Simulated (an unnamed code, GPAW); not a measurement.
# Optical response of a layer of CdI2 (model structure), part 2 of 2

Wanted: the polarisability per area and the absorbance of a CdI2 (model structure) sheet. The structure is a model built here, which may or may not match a known phase. The cell is first relaxed with the unnamed code.

GPAW 26.7.0; DFT, revPBE, plane-wave PAW (GPAW data sets), scalar-relativistic, RPA, optical limit.

So far: Starting point; Relaxation.

### Step 3. Ground state

First the ground state: is it a metal or has it a gap?

This step: DFT, revPBE, plane-wave PAW (GPAW data sets), scalar-relativistic, ground state (GPAW 26.7.0).

The cell differs from the one that the last finished run ended in (c 30.578 → 19.112 Å).

gs.py

```python
from ase import Atoms
from ase.dft.bandgap import bandgap
from gpaw import GPAW, PW, FermiDirac

atoms = Atoms(['I', 'I', 'Cd'],
              cell=[[4.401025774111, 0.000000000029, 0.000000000000],
                    [2.200512887031, 3.811400123105, 0.000000000000],
                    [0.000000000000, 0.000000000000, 19.111666670000]],
              scaled_positions=[[1.000000000000, 1.000000000000, 0.590137095200],
                                [0.333333333333, 0.333333333333, 0.409862904800],
                                [0.666666666667, 0.666666666667, 0.500000000000]],
              pbc=[True, True, False])
atoms.calc = GPAW(mode=PW(500), xc='revPBE', kpts={'size': (6, 6, 1), 'gamma': True},
                  occupations=FermiDirac(0.05), maxiter=150, txt='gs.txt')
print('energy (eV)', atoms.get_potential_energy())
print('Fermi level (eV)', atoms.calc.get_fermi_level())
print('valence electrons', atoms.calc.get_number_of_electrons())
print('gap (eV)', bandgap(atoms.calc, output=None)[0])
print('direct gap (eV)', bandgap(atoms.calc, direct=True, output=None)[0])
atoms.calc.write('gs.gpw')
```

The run is started by

```
$ OMP_NUM_THREADS=1 python gs.py
```

Numbers of over 12 decimals in the logs are rounded to 6 here.

The log of the run:

```text
__  _  _
 | _ |_)|_||  |
 |__||  | ||/\| - 26.7.0

Versions:
  Python: 3.12.14
  ASE:    3.29.0
  Numpy:  2.5.5
  Scipy:  1.18.1
  Libxc:  7.0.0

Input parameters:
  mode=PW(ecut=500.0),
  kpts=MonkhorstPack(size=(6, 6, 1), gamma=True),
  maxiter=150,
  occupations=Occupations(name='fermi-dirac', width=0.05, fixmagmom=False),
  xc=XC(name='revPBE')

Diagonalizing LCAO Hamiltonian
Converting LCAO to pw mode

                    I

              Cd

       I

Atoms  # Å, Bohr magnetons
|   | symbol |        x |        y |         z |    initial magnetic moments |
| 0 |      I | 6.601539 | 3.811400 | 11.278503 | ( 0.0000,  0.0000,  0.0000) |
| 1 |      I | 2.200513 | 1.270467 |  7.833163 | ( 0.0000,  0.0000,  0.0000) |
| 2 |     Cd | 4.401026 | 2.540933 |  9.555833 | ( 0.0000,  0.0000,  0.0000) |

Unit cell  # Å
| periodic |        x |        y |         z |   lengths |    angles |
|      yes | 4.401026 | 0.000000 |  0.000000 |  4.401026 | 90.000000 |
|      yes | 2.200513 | 3.811400 |  0.000000 |  4.401026 | 90.000000 |
|       no | 0.000000 | 0.000000 | 19.111667 | 19.111667 | 60.000000 |

Number of symmetries: 6
Symmetry operations  # r_c * U_cc + t_c -> r_c
|   | kind |            matrix            |
| 0 |  E   |  1, 0, 0,  0, 1, 0,  0, 0, 1 |
| 1 |  σ   |  1,-1, 0,  0,-1, 0,  0, 0, 1 |
| 2 |  σ   |  0, 1, 0,  1, 0, 0,  0, 0, 1 |
| 3 |  C3  |  0,-1, 0,  1,-1, 0,  0, 0, 1 |
| 4 |  C3  | -1, 1, 0, -1, 0, 0,  0, 0, 1 |
| 5 |  σ   | -1, 0, 0, -1, 1, 0,  0, 0, 1 |

BZ-sampling:
  Number of BZ points: 36
  Number of IBZ points: 7

  Monkhorst-Pack size: [6, 6, 1]
  Monkhorst-Pack shift: [0.083333, 0.083333, 0.0]

K-points  # in reciprocal-cell coordinates
|   |                                coordinates |     weight |
| 0 | (  0.00000000,   0.00000000,   0.00000000) | 0.02777778 |
| 1 | (  0.16666667,   0.16666667,   0.00000000) | 0.16666667 |
| 2 | (  0.33333333,  -0.33333333,   0.00000000) | 0.05555556 |
| 3 | (  0.33333333,   0.16666667,   0.00000000) | 0.16666667 |
| 4 | (  0.33333333,   0.33333333,   0.00000000) | 0.16666667 |
| 5 | (  0.50000000,   0.33333333,   0.00000000) | 0.33333333 |
| 6 | (  0.50000000,   0.50000000,   0.00000000) | 0.08333333 |

Plane wave coefficients: 8178
Cutoff: 500.0 eV

Spin-components: 1 (collinear spins)
Bands:           17
Projectors:      16
Spin-degeneracy: 2
Datatype:        complex128

Parallelization:
  kpt:    1
  domain: 1
  band:   1

Density:
  Valence electrons: 26.0
  Components: 1
  Grid points: [ 24  24 100]
  Charge: 0.0  # |e|

Potential:
  Grid points: [ 24  24 100]

species:
  I:
    name:    Iodine
    id:
    Z:       53.0
    valence: 7
    core:    46
    charge:  0.0  # [|e|]
    compensation charges:
      type: gauss
      rc: 0.37  # [Å]
      lmax: 2
    cutoffs:
      filter: 2.06  # [Å]
      core: 2.90  # [Å]
    projectors
    | kind |    occ | energy [eV] | rcut [Å] |
    |   5s |  2.000 |     -17.322 |    1.164 |
    |   5p |  5.000 |      -7.047 |    1.164 |
    |    s |        |       9.889 |    1.164 |
    |    p |        |      20.164 |    1.164 |
    |    d |        |       0.000 |    1.164 |

    Using partial waves for I as LCAO basis

  Cd:
    name:    Cadmium
    id:
    Z:       48.0
    valence: 12
    core:    36
    charge:  0.0  # [|e|]
    compensation charges:
      type: gauss
      rc: 0.38  # [Å]
      lmax: 2
    cutoffs:
      filter: 2.12  # [Å]
      core: 2.62  # [Å]
    projectors
    | kind |    occ | energy [eV] | rcut [Å] |
    |   5s |  2.000 |      -5.557 |    1.191 |
    |   5p |  0.000 |      -1.140 |    1.228 |
    |   4d | 10.000 |     -11.696 |    1.164 |
    |    s |        |      21.654 |    1.191 |
    |    p |        |      26.071 |    1.228 |
    |    d |        |      15.516 |    1.164 |

    Using partial waves for Cd as LCAO basis

Reference energy: -539274.387194  # eV

eigensolver:
  PPCG
  Converge bands: occupied
  niter=2

density mixing:
  MSR1-Mixer
  Pratt-step length: 0.05
  Maximum mixing coefficient: 0.75
  Old densities: 10
  SVD Regularization: 0.005
  Good broyden scale: 1.0
  Trust region scale: 1.0
  Backstep threshold: 4.0
  History deletion threshold: 6.0
  Fourier metric: weight=20.0, sigma=0.015

occupation numbers:
  Fermi-Dirac:
    width: 0.0500  # eV

poisson solver:
  ecut: 4000.0  # eV

xc functional:
  name: revPBE with 2 nearest neighbor stencil

convergence criteria:
- Maximum [total energy] change in last 3 cyles: 0.0005 eV / valence electron
- Maximum integral of absolute [dens]ity change: 0.0001 electrons / valence electron
- Maximum integral of absolute [eigenst]ate change: 4e-08 eV^2 / valence electron
maximum number of iterations: 150

SCF iterations
|iter     |      energy | eigst |  dens |
|iter:   1||   -5.370536 | -0.81 |       |
|iter:   2||   -5.273898 | -2.50 | -1.27 |
|iter:   3||   -4.983264 | -1.46 | -1.31 |
|iter:   4||   -4.981510 | -2.79 | -1.86 |
|iter:   5||   -4.982188c| -4.07 | -2.36 |
|iter:   6||   -4.982216c| -5.48 | -3.27 |
|iter:   7||   -4.982219c| -6.42 | -3.85 |
|iter:   8||   -4.982219c| -7.28 | -4.35c|
|iter:   9||   -4.982219c| -7.88c| -4.73c|

Converged in 9 steps
Energy contributions relative to reference atoms: (reference = -539274.387194)

Energy contributions:
  Kinetic:          19.799092
  Coulomb:         -18.308721
  Zero:              0.029316
  External:          0.000000
  Xc:               -6.501906
  Entropy:          -0.000000
  Spinorbit:         0.000000
  ----------------------------
  Free energy:      -4.982219
  Extrapolated:     -4.982219

dipole moment: (-32.528650, -18.780425, 0.000122)  # |e|*Ang

Fermi level: -1.890
Eigenvalues  # (at kpt = [0.000, 0.000, 0.000])
| band index |      eig [eV] | occ [0-2] |
|          0 |       -14.875 |     2.000 |
|        ... |               |           |
|          5 |       -10.519 |     2.000 |
|          6 |       -10.519 |     2.000 |
|          7 |        -6.227 |     2.000 |
|          8 |        -3.930 |     2.000 |
|          9 |        -3.615 |     2.000 |
|         10 |        -3.615 |     2.000 |
|         11 |        -3.389 |     2.000 |
|         12 |        -3.389 |     2.000 |
|         13 |        -0.612 |     0.000 |
|         14 |         1.279 |     0.000 |
|         15 |         2.934 |     0.000 |
|         16 |         2.934 |     0.000 |

Gap: 2.552 eV
Transition (v -> c):
  (s=0, k=1, n=12, [0.17, 0.17, 0.00]) -> (s=0, k=6, n=13, [0.50, 0.50, 0.00])
Direct/indirect transitions are different
Direct gap: 2.684 eV
Transition at: (s=0, k=6, n=12, [0.50, 0.50, 0.00])
vacuum-level: 3.070  # V

--- standard output ---
energy (eV) -4.982219
Fermi level (eV) -1.889987
valence electrons 26.0
gap (eV) 2.551972
direct gap (eV) 2.684275
```

This step gave:

| Property | Result |
| --- | --- |
| energy | -4.982 eV |
| Fermi energy | -1.890 eV |
| gap on the k-mesh | 2.552 eV |
| direct gap on the mesh | 2.684 eV |
| electrons | 26 |

There is a gap, 2.55 eV on this mesh (points off the mesh can give less), so no carriers' term is needed.

### Step 4. Bands for the response

The response needs many more empty bands than the density does.

This step: DFT, revPBE, plane-wave PAW (GPAW data sets), scalar-relativistic, bands at fixed density (GPAW 26.7.0).

nscf.py

```python
from ase.dft.bandgap import bandgap
from gpaw import GPAW, FermiDirac

calc = GPAW('gs.gpw').fixed_density(kpts={'size': (18, 18, 1), 'gamma': True}, nbands=66, convergence={'bands': 60},
                                    occupations=FermiDirac(0.001), txt='nscf.txt')
print('gap (eV)', bandgap(calc, output=None)[0])
print('direct gap (eV)', bandgap(calc, direct=True, output=None)[0])
print('top band over the Fermi level (eV)', min(calc.get_eigenvalues(kpt=k)[59] for k in range(len(calc.get_ibz_k_points()))) - calc.get_fermi_level())
calc.write('full.gpw', mode='all')
```

The run is started by

```
$ OMP_NUM_THREADS=1 python nscf.py
```

The log of the run:

```text
Diagonalizing LCAO Hamiltonian
Converting LCAO to pw mode
convergence criteria:
- Maximum integral of absolute [eigenst]ate change: 4e-08 eV^2 / valence electron
maximum number of iterations: 150

SCF iterations
|iter     |      energy | eigst |  dens |
|iter:   1||             | +3.68 |       |
|iter:   2||             | +2.23 |       |
|iter:   3||             | +1.23 |       |
|iter:   4||             | +0.04 |       |
|iter:   5||             | -0.95 |       |
|iter:   6||             | -1.69 |       |
|iter:   7||             | -2.37 |       |
|iter:   8||             | -3.01 |       |
|iter:   9||             | -3.64 |       |
|iter:  10||             | -4.24 |       |
|iter:  11||             | -4.83 |       |
|iter:  12||             | -5.37 |       |
|iter:  13||             | -5.89 |       |
|iter:  14||             | -6.44 |       |
|iter:  15||             | -6.88 |       |
|iter:  16||             | -7.30 |       |
|iter:  17||             | -7.61c|       |
SCF steps: 17
  __  _  _
 | _ |_)|_||  |
 |__||  | ||/\| - 26.7.0

Versions:
  Python: 3.12.14
  ASE:    3.29.0
  Numpy:  2.5.5
  Scipy:  1.18.1
  Libxc:  7.0.0

Input parameters:
  mode=PW(ecut=500.0),
  convergence={'bands': 60},
  gpts=array([ 24,  24, 100]),
  kpts=MonkhorstPack(size=(18, 18, 1), gamma=True),
  maxiter=150,
  nbands=66,
  occupations=Occupations(name='fermi-dirac', width=0.001, fixmagmom=False),
  parallel={},
  xc=XC(name='revPBE')

--- standard output ---
gap (eV) 2.546142
direct gap (eV) 2.684275
top band over the Fermi level (eV) 16.560268
```

Read-outs, printed or worked out from the files:

```
gap on the k-mesh : 2.546 eV
```

### Step 5. Dielectric function, RPA

Transitions between filled and empty bands, summed over the zone, give the optical response, so mesh, band count and broadening shape it.

The induced potential is part of this response.

This step: DFT, revPBE, plane-wave PAW (GPAW data sets), scalar-relativistic, RPA, optical limit (GPAW 26.7.0).

df.py

```python
from gpaw.response.df import DielectricFunction

df = DielectricFunction('full.gpw', frequencies={'type': 'nonlinear', 'domega0': 0.03, 'omega2': 8},
                        ecut=50,
                        eta=0.2,
                        nbands=60,
                        truncation='2D',
                        txt='df.txt')
for direction in ['x', 'z']:
    df.get_polarizability(xc='RPA', direction=direction, filename=f'df_{direction}.csv')
```

The run is started by

```
$ OMP_NUM_THREADS=1 python df.py
```

The log of the run:

```text
Using integrator: PointIntegrator
NonLinearFrequencyDescriptor(from 0.000 to 31.481 eV, 400 points)
Nonperiodic BCs:  [False False  True]
Using integrator: PointIntegrator
NonLinearFrequencyDescriptor(from 0.000 to 31.481 eV, 400 points)
Nonperiodic BCs:  [False False  True]

Calculating chi0 body with:
    Ground state adapter containing:
    Number of spins: 1
    Number of kpoints: 324
    Number of irreducible kpoints: 37
    Number of completely occupied states: 13
    Number of partially occupied states: 13

    Linear response parametrization:
    q_c: [0.0, 0.0, 0.0]
    Number of frequency points: 400
    Planewave cutoff: 50.0
    Number of bands: 60
    Number of planewaves: 269
    Broadening (eta): 0.2

Integrating chi0 body.

Symmetries of q_c:
    Direct symmetries (Uq -> q): 6
    Indirect symmetries (TUq -> q): 6
In total 12 allowed symmetries.

37 groups of equivalent kpoints. 88.580247% reduction.

Integral kind: spectral function

Calculating chi0 optical extensions with:
    Ground state adapter containing:
    Number of spins: 1
    Number of kpoints: 324
    Number of irreducible kpoints: 37
    Number of completely occupied states: 13
    Number of partially occupied states: 13

    Linear response parametrization:
    Number of frequency points: 400
    Planewave cutoff: 50.0
    Number of bands: 60
    Number of planewaves: 269
    Broadening (eta): 0.2
Integrating chi0 head and wings.

Symmetries of q_c:
    Direct symmetries (Uq -> q): 6
    Indirect symmetries (TUq -> q): 6
In total 12 allowed symmetries.

37 groups of equivalent kpoints. 88.580247% reduction.

Integral kind: spectral function wings
```

Numbers from this step:

```
static polarisability along x : 2.04 Å
strongest absorbance peak     : 5.496 eV
peak absorbance               : 10.93 %
```

Some rows of df_x.csv (energy; Re and Im without local fields; Re and Im with them):

```text
0.000000, 2.486526, 0.000000, 2.039951, -0.000000
0.460735, 2.508062, 0.019113, 2.056895, 0.015035
0.943989, 2.580647, 0.042545, 2.113980, 0.033446
1.451455, 2.727190, 0.077102, 2.229129, 0.060555
1.984998, 3.003214, 0.142584, 2.445819, 0.111954
2.546682, 3.580396, 0.344541, 2.899129, 0.272831
3.138794, 4.308141, 1.637461, 3.418326, 1.308916
3.763875, 3.767708, 4.175966, 3.173282, 2.873056
4.424758, 1.649370, 2.678914, 1.444225, 2.183857
5.124608, 1.717897, 3.264225, 1.785612, 2.867972
5.866977, 0.232172, 3.017037, -0.017318, 2.620009
6.655862, 0.116910, 3.427203, 0.186323, 2.413652
7.495775, -0.827806, 2.404306, -0.609462, 2.034849
8.391833, -1.051317, 2.265646, -0.509964, 1.649296
9.349861, -1.119826, 1.336038, -0.722571, 1.152399
10.376517, -0.970605, 1.047330, -0.583385, 0.900815
11.479449, -0.821116, 0.702617, -0.539078, 0.690332
12.667487, -0.658788, 0.587587, -0.469558, 0.574000
13.950874, -0.642479, 0.593449, -0.400972, 0.464892
```

The absorbance of the free sheet, E ∥ x has structure finer than the step of the table below, so its rows give means over 0.5 eV, whole bins alone (the curve runs from 0 to 15.0 eV). Peaks (eV: height): 3.94: 7.64, 5.51: 10.9, 6.76: 9.47.

Values under the direct gap are tails of Lorentzian lines. The absorbance of the free sheet, E ∥ x by photon energy; means over each step:

```tsv
photon energy (eV)	absorbance of the free sheet, E ∥ x (%)
0.5	0.00573
1.0	0.0237
1.5	0.0628
2.0	0.151
2.5	0.431
3.0	1.85
3.5	4.30
4.0	7.09
4.5	5.93
5.0	7.67
5.5	10.3
6.0	8.23
6.5	8.62
7.0	9.19
7.5	8.73
8.0	7.40
8.5	7.87
9.0	7.16
9.5	6.15
10.0	5.75
10.5	5.52
11.0	5.17
11.5	4.78
12.0	4.54
12.5	4.45
13.0	4.23
13.5	4.23
14.0	4.02
14.5	4.05
```

The Im polarisability per area has structure finer than the step of the table below, so its rows give means over 0.5 eV, whole bins alone (the curve runs from 0 to 15.0 eV). Peaks (eV: height): E ∥ x 3.89: 3.31, 5.47: 3.53, 6.71: 2.44; E ∥ z 12.10: 0.587.

Values under the direct gap are tails of Lorentzian lines. Table of Im polarisability per area by photon energy; means over each step:

```tsv
photon energy (eV)	E ∥ x (Å)	E ∥ z (Å)
0.5	0.0165	5.2e-4
1.0	0.0363	0.00107
1.5	0.0648	0.00169
2.0	0.117	0.00247
2.5	0.268	0.00368
3.0	0.972	0.00675
3.5	2.01	0.0181
4.0	3.01	0.0294
4.5	2.21	0.0369
5.0	2.61	0.0253
5.5	3.28	0.0336
6.0	2.36	0.0616
6.5	2.28	0.0774
7.0	2.28	0.0928
7.5	2.01	0.110
8.0	1.57	0.170
8.5	1.58	0.208
9.0	1.35	0.193
9.5	1.09	0.171
10.0	0.960	0.190
10.5	0.875	0.236
11.0	0.779	0.331
11.5	0.687	0.453
12.0	0.624	0.567
12.5	0.586	0.501
13.0	0.534	0.446
13.5	0.514	0.490
14.0	0.471	0.494
14.5	0.458	0.457
```

The Re polarisability per area by photon energy:

```tsv
photon energy (eV)	E ∥ x (Å)	E ∥ z (Å)
0.0	2.04	0.403
0.5	2.06	0.404
1.0	2.12	0.406
1.5	2.24	0.409
2.0	2.45	0.414
2.5	2.85	0.422
3.0	3.45	0.433
3.5	3.31	0.446
4.0	1.86	0.449
4.5	1.52	0.446
5.0	1.87	0.457
5.5	0.679	0.485
6.0	-0.0841	0.506
6.5	0.309	0.507
7.0	-0.181	0.521
7.5	-0.611	0.549
8.0	-0.467	0.571
8.5	-0.578	0.536
9.0	-0.721	0.491
9.5	-0.696	0.537
10.0	-0.623	0.575
10.5	-0.590	0.631
11.0	-0.561	0.683
11.5	-0.538	0.639
12.0	-0.494	0.541
12.5	-0.462	0.394
13.0	-0.433	0.419
13.5	-0.424	0.441
14.0	-0.395	0.398
14.5	-0.398	0.425
```

### Step 6. Outcome

| Property | Result |
| --- | --- |
| static polarisability along x | 2.04 Å |
| strongest absorbance peak | 5.50 eV |
| peak absorbance | 10.9 % |

At this level (revPBE, RPA) the CdI2 sheet has a static in-plane polarisability of 2.04 Å and absorbs 0.2 % of green light at normal incidence. In the base run the highest peak of the absorbance is 10.9 % of normally incident light, at 5.50 eV (E ∥ x, up to 15 eV). On the mesh the gap is 2.55 eV and the least direct gap 2.68 eV, so on this mesh the band edges lie at different points. Excitons and phonon-assisted transitions are missing; revPBE gaps are as a rule too small, which pulls the onset down and the polarisability up. Spin-orbit coupling is left out although heavy atoms are present. The sum runs over mesh points, so small or evenly spaced maxima can still be ripples of the mesh. GPAW gives the polarisability directly, with the Coulomb interaction cut off across the sheet. In this version of GPAW the matrix elements of the optical limit are incomplete, which can lower ε − 1 by up to a tenth where first-row anions or d states rule, and shift it by more in d metals.

[Machine, clock and banner lines and Python warnings are left out of the logs.]

[Logs are printed without paths, hosts, clocks, repeated set-up lines and the standing remarks that a program may print on its own settings, such as how far it seeks lower states.]

[Hosts, paths, dates, database ids (printed as entryN), source tags and the programs' standing remarks are cut or masked in the printed files.]
